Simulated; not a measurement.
## The energy per atom of Be (hcp)

Aim: the relaxed structure and energy per atom of Be (hcp), a reference for formation energies.

Main program and level: unnamed code; plane-wave PAW DFT, r2SCAN; relaxation of a reference phase for chemical potentials; PAW set soft_1.

## (1) Set-up

The structure is hexagonal, space group P6_3/mmc (No. 194). The conventional cell has a = 2.287 Å, b = 2.287 Å, c = 3.583 Å, α = 90.00°, β = 90.00°, γ = 120.00°. Nearest to Be lie 12 Be at 2.23 to 2.29 Å.

## (2) Reference phase

Cell and atoms are relaxed together, until forces and stress fall under their thresholds.

Be.r2scan/input.yaml reads:

```yaml
crystal:
  lattice:
    - [2.2866, 0.0, 0.0]
    - [-1.1433, 1.9802536883, 0.0]
    - [0.0, 0.0, 3.5833]
  atoms:
    - { symbol: Be, position: [0.3333333333, 0.6666666667, 0.25] }
    - { symbol: Be, position: [0.6666666667, 0.3333333333, 0.75] }
basis:
  ecutwfc: 500
  xc_grid: 2
hamiltonian:
  xc: r2scan
  pseudopotentials: { kind: paw, paw: { folder: soft_1 } }
kpoints:
  mp_grid: { grid: [19, 19, 11] }
scf:
  occupations: { method: fermi_dirac, width: 0.05 }
  max_iter: 150
output:
  forces: true
  stress: true
relax:
  f_tol: 0.01
  max_steps: 60
  cell: {}
checkpoint:
  write: "../Be.r2scan.run"
  compress: false
  write_wavefunctions: false
  write_every: 100000
```

On the command line:

```
> dft run input.yaml --threads 4 --pin off --max-ram 13189MiB --backend cpu --events-out ev --progress --plain --runs-dir out
```

Numbers of over 12 decimals in the logs are rounded to 6 here.

The program printed:

```text
[... repeated set-up lines and file paths are left out, and long positions are rounded to six places ...]
Engine: dft, aarch64-unknown-linux-gnu
Pseudopotentials: kind: paw
Pseudopotential: Be, paw, valence charge 2, recommended cutoff 500 eV (meta_gga), soft_1/Be.paw
Functional definition: r2SCAN
  parameter k0 = 0.174
  parameter k1 = 0.065
  parameter a1 = 4.9479
  exchange = r2scan_x(k0 = k0, k1 = k1, a1 = a1)
  correlation = r2scan_c
Crystal: 2 atoms, lattice volume = 16.225 Å³
Basis set: ecut = 500 eV, 403 PW (Γ), exchange–correlation on 36×36×54 points (8 copies of the dense FFT grid, shifted against one another)
Bands: 6, of which v1, the nominal top of the filled ones, is band 2 counted from 1 (1 counted from 0)
Symmetry: 24 space group operations
Space group: P63/mmc (ITA 194), of the structure as read, at distance tolerance 2.5e-5 Å
k-points: 240 of 3971
Non-local potential: Be, projectors of the file, l = 0: 2, l = 1: 2, l = 2: 1
PAW form: soft (Blöchl's): semilocal exchange-correlation on the pseudo side does not see the compensation charge
PAW frozen core: Be, regenerated for the run's functional (the file was generated under x = pbe(κ = 0.804, μ = 0.219515), c = pbe(β = 0.066725))
PAW one-centre angular grid: Be, 302 points (default); XC on 224 Gauss nodes
Initial density: superposition of atomic densities (chi_scale 0.1, normalization cell)
Initial wavefunctions: pseudopotential atomic-orbital guess
Functional: x = r2scan, c = r2scan; τ floored in thin density (d = 2e-4 eV/Å³)
iter 1 solved again at ethr=5.76e-4 eV; its pass at ethr=3.10e-3 eV (dr2=2.30e-2 eV) is discarded
SCF iter   1: F=—  HF=-186.621376 eV  |F-HF|=—  |Δ(HF+E_count)|=         —  Δρ=1.40e-2  dr2=2.30e-2  dr2_τ=5.37e-2  ethr=5.76e-4  ⟨swp⟩=1.0  Hψ=16002  notcnv=0
preconditioner: auto → none  [insulator: Δε(μ)=0.198 eV  Ē_g=13.497 eV  σ=0.050 eV  W_gap=0.74  n_scr=2 (ndim 8)  ℏωp=18.4 eV  f_vac=0.000  D(μ)=0.08/eV (n_scr^D=0)  ε∞_Penn≈2.9]
SCF iter   2: F=—  HF=-186.666823 eV  |F-HF|=—  |Δ(HF+E_count)|=   4.54e-2  Δρ=6.66e-3  dr2=4.95e-3  dr2_τ=3.22e-4  ethr=5.75e-4  ⟨swp⟩=2.8  Hψ=2862  notcnv=0
SCF iter   3: F=—  HF=-186.676569 eV  |F-HF|=—  |Δ(HF+E_count)|=   9.75e-3  Δρ=6.02e-4  dr2=4.18e-5  dr2_τ=6.36e-6  ethr=1.24e-4  ⟨swp⟩=2.6  Hψ=2584  notcnv=0
SCF iter   4: F=—  HF=-186.676574 eV  |F-HF|=—  |Δ(HF+E_count)|=   5.05e-6  Δρ=2.49e-4  dr2=6.91e-6  dr2_τ=2.91e-7  ethr=1.04e-6  ⟨swp⟩=1.0  Hψ=1440  notcnv=0
SCF iter   5: F=—  HF=-186.676575 eV  |F-HF|=—  |Δ(HF+E_count)|=   4.62e-7  Δρ=3.36e-5  dr2=1.47e-7  dr2_τ=4.06e-9  ethr=1.73e-7  ⟨swp⟩=1.0  Hψ=1440  notcnv=0
SCF iter   6: F=-186.676575 eV  HF=-186.676575 eV  |F-HF|=5.68e-10  |Δ(HF+E_count)|=   2.94e-8  Δρ=7.57e-6  dr2=6.54e-9  dr2_τ=1.86e-10  ethr=2.50e-9  ⟨swp⟩=3.0  Hψ=3123  notcnv=0
SCF 1 converged in 6 iterations: F = -186.676575 eV  dr2 = 6.54e-9
  greatest PAW one-centre occupation: 0.356 electrons in one spin orbital (limit 2), on the Be atom at site 1 (counted from 0), in its partial waves of l = 0
relax step   1: F+E_penalty+E_count = -186.67657487 eV  Δ(F+E_penalty+E_count) = +0.000e0 eV  max|allowed force component| = 1.295e-16 eV/Å  Δτ_max = 0.0000 Å  P = -3.129 GPa  Ω = 16.225 Å³  (6 SCF iters, dr2 threshold 1.00e-7 eV, accepted)
[... the SCF cycles and remarks between the steps are left out from here to the last step ...]
relax step   2: F+E_penalty+E_count = -186.68071523 eV  Δ(F+E_penalty+E_count) = -4.140e-3 eV  max|allowed force component| = 1.480e-16 eV/Å  Δτ_max = 0.0000 Å  P = -1.331 GPa  Ω = 15.968 Å³  energy of the carried Pulay correction = +7.877e-6 eV  (3 SCF iters, dr2 threshold 2.00e-7 eV, accepted)
relax step   3: F+E_penalty+E_count = -186.68142678 eV  Δ(F+E_penalty+E_count) = -7.115e-4 eV  max|allowed force component| = 1.573e-16 eV/Å  Δτ_max = 0.0000 Å  P = +0.165 GPa  Ω = 15.776 Å³  energy of the carried Pulay correction = +1.391e-5 eV  (3 SCF iters, dr2 threshold 2.00e-7 eV, accepted)
relax step   4: F+E_penalty+E_count = -186.68144634 eV  Δ(F+E_penalty+E_count) = -1.956e-5 eV  max|allowed force component| = 1.480e-16 eV/Å  Δτ_max = 0.0000 Å  P = -0.001 GPa  Ω = 15.796 Å³  energy of the carried Pulay correction = +1.330e-5 eV  (2 SCF iters, dr2 threshold 2.00e-7 eV, accepted)
Initial wavefunctions: pseudopotential atomic-orbital guess (no wavefunctions were taken with the density)
iter 1 solved again at ethr=3.85e-9 eV; its pass at ethr=3.10e-3 eV (dr2=1.54e-7 eV) is discarded
SCF iter   1: F=—  HF=-186.681431 eV  |F-HF|=—  |Δ(HF+E_count)|=         —  Δρ=3.43e-5  dr2=1.26e-7  dr2_τ=3.08e-9  ethr=3.85e-9  ⟨swp⟩=3.1  Hψ=17486  notcnv=0
SCF iter   2: F=—  HF=-186.681431 eV  |F-HF|=—  |Δ(HF+E_count)|=   8.63e-9  Δρ=1.68e-5  dr2=2.97e-8  dr2_τ=4.44e-10  ethr=3.16e-9  ⟨swp⟩=1.0  Hψ=1440  notcnv=0
SCF iter   3: F=-186.681431 eV  HF=-186.681431 eV  |F-HF|=6.54e-12  |Δ(HF+E_count)|=   4.27e-9  Δρ=3.10e-7  dr2=6.20e-12  dr2_τ=1.64e-13  ethr=1.00e-12  ⟨swp⟩=4.5  Hψ=5206  notcnv=0
SCF 5 converged in 3 iterations: F = -186.681431 eV  dr2 = 6.20e-12
relax step   5: F+E_penalty+E_count = -186.68143135 eV  Δ(F+E_penalty+E_count) = +1.499e-5 eV  max|allowed force component| = 1.758e-16 eV/Å  Δτ_max = 0.0000 Å  P = +0.001 GPa  Ω = 15.796 Å³  stress off target by 3.81e-2 GPa  SCF on the basis re-selected at this cell (its energy is not comparable with the rows above)  (3 SCF iters)
basis re-selected at this cell: Δ(F+E_penalty+E_count) = +1.499e-5 eV, ΔP = +0.002 GPa vs the last step (what re-selecting the basis moved, of the pressure what is left beyond the Pulay correction that the steps carried, after the strain that the cell walked [...]
SCF converged after 3 iterations
Free energy (F): -186.681431 eV
Harris-Foulkes:  -186.681431 eV  (|F-HF|=6.54e-12)
Internal energy: -186.680793 eV  (E = F + TS)
E sigma→0 (E₀):  -186.681112 eV
Entropy (-TS):   -0.000639 eV (-0.319 meV/atom)
Fermi energy:    8.317809 eV
--- Per-component energies (eV) ---
  E_band       = 11.144932
  E_kinetic    = 42.390751
  E_local      = 7.004313  (includes V_loc(G=0)·N_el)
  E_nonlocal   = 7.209420
  E_hartree    = 0.085815
  E_xc         = -38.972258
  E_vxc        = -44.512973  (∫ρ·V_xc dr)
  E_paw        = -120.854648  (= ΣΔE_a)
  E_vpaw       = -2.877767  (= ΣTr[D̂ρ^β])
  E_aug_tail   = -0.000000  (compensation charges beyond the density's cutoff)
  E_vtau       = 1.759560  (kinetic-family band-sum trace: ∫τ·v_τ [+ j·A + Jᵃ·Aᵃ] dr)
  E_ewald      = -83.520131
  E_core_change = -0.024054  (= ΣΔE_core)
  E_smearing   = -0.000639  (= −TS)
  E_closure    = 0.000000  (closes the sum)
  Σ components = -186.681431   (vs F -186.681431, Δ=0.00e0)
--- Forces (eV/Å), atoms counted from 1 ---
  atom   1  Be     0.00000000     0.00000000     0.00000000
  atom   2  Be    -0.00000000    -0.00000000     0.00000000
  max |Σ_I F_I| component: 5.55e-17 eV/Å
--- Stress (GPa, compression-positive) ---
        0.020261      -0.000000       0.000000
       -0.000000       0.020261       0.000000
        0.000000       0.000000      -0.038072
  P = ⅓ Tr σ = 0.0008 GPa (0.008 kbar)
--- Relaxed structure (4 steps of the walk, 4 accepted, 1 SCFs on fresh bases) ---
  F+E_penalty+E_count = -186.68143135 eV   max|allowed force component| = 1.758e-16 eV/Å   (the final SCF, on the basis selected at the relaxed cell)
  cell:  # Å, volume = 15.7957 Å³
    - [2.260688, 0.0, 0.0]
    - [-1.130344, 1.957813, 0.0]
    - [0.0, 0.0, 3.568833]
  atoms:
    - { symbol: Be, position: [0.333333, 0.666667, 0.25] }
    - { symbol: Be, position: [0.666667, 0.333333, 0.75] }
```

Elapsed: 3.7 s, on 4 threads of Arm Neoverse V1, shared host; peak memory 0.33 GiB.

The steps of the relaxation:

| step | energy less that of the first step (eV) | largest force component (eV/Å) | pressure (GPa) | volume (Å³) |
| --- | --- | --- | --- | --- |
| 1 | 0.0000 | 0.0000 | -3.13 | 16.23 |
| 2 | -0.0041 | 0.0000 | -1.33 | 15.97 |
| 3 | -0.0049 | 0.0000 | 0.17 | 15.78 |
| 4 | -0.0049 | 0.0000 | 0.00 | 15.80 |
| 5* | -0.0049 | 0.0000 | 0.00 | 15.80 |

Relaxation steps marked * repeat the geometry before them on a plane-wave basis chosen anew for their cell, so energy and pressure can jump there.

The run keeps the 24 symmetry operations that it works with, so distortions that break them were not tested.

| conventional cell, symmetrised | before | after | change |
| --- | --- | --- | --- |
| a (Å) | 2.287 | 2.261 | -1.1 % |
| b (Å) | 2.287 | 2.261 | -1.1 % |
| c (Å) | 3.583 | 3.569 | -0.4 % |
| volume (Å³/atom) | 8.11 | 7.90 | -2.6 % |

Final coordinates:

```xyz
2
Lattice="2.2607 0.0000 0.0000 -1.1303 1.9578 0.0000 0.0000 0.0000 3.5688" Properties=species:S:1:pos:R:3 pbc="T T T"
Be    0.0000    1.3052    0.8922
Be    1.1303    0.6526    2.6766
```

This step gave:

```
energy per atom on the program's zero : -93.3406 eV
```

The relaxation ends with a pressure of 0.00 GPa.

## (3) Results

```json
{
  "volume per atom, start and end": "8.11 and 7.90 Å³",
  "cell vectors at the end, lengths": "2.261, 2.261, 3.569 Å"
}
```

What this shows: The cell shrank by 2.6 % in volume. The energy per atom is on the program's own zero and has a meaning only in differences between runs alike.

[Logs are printed without paths, hosts, clocks, repeated set-up lines and the standing remarks that a program may print on its own settings, such as how far it seeks lower states.]

[Elemental Th, Pa, Ac and Ra were run at their measured lattice, without relaxation.]

[Hosts, paths, dates, database ids (printed as entryN), source tags and the programs' standing remarks are cut or masked in the printed files.]
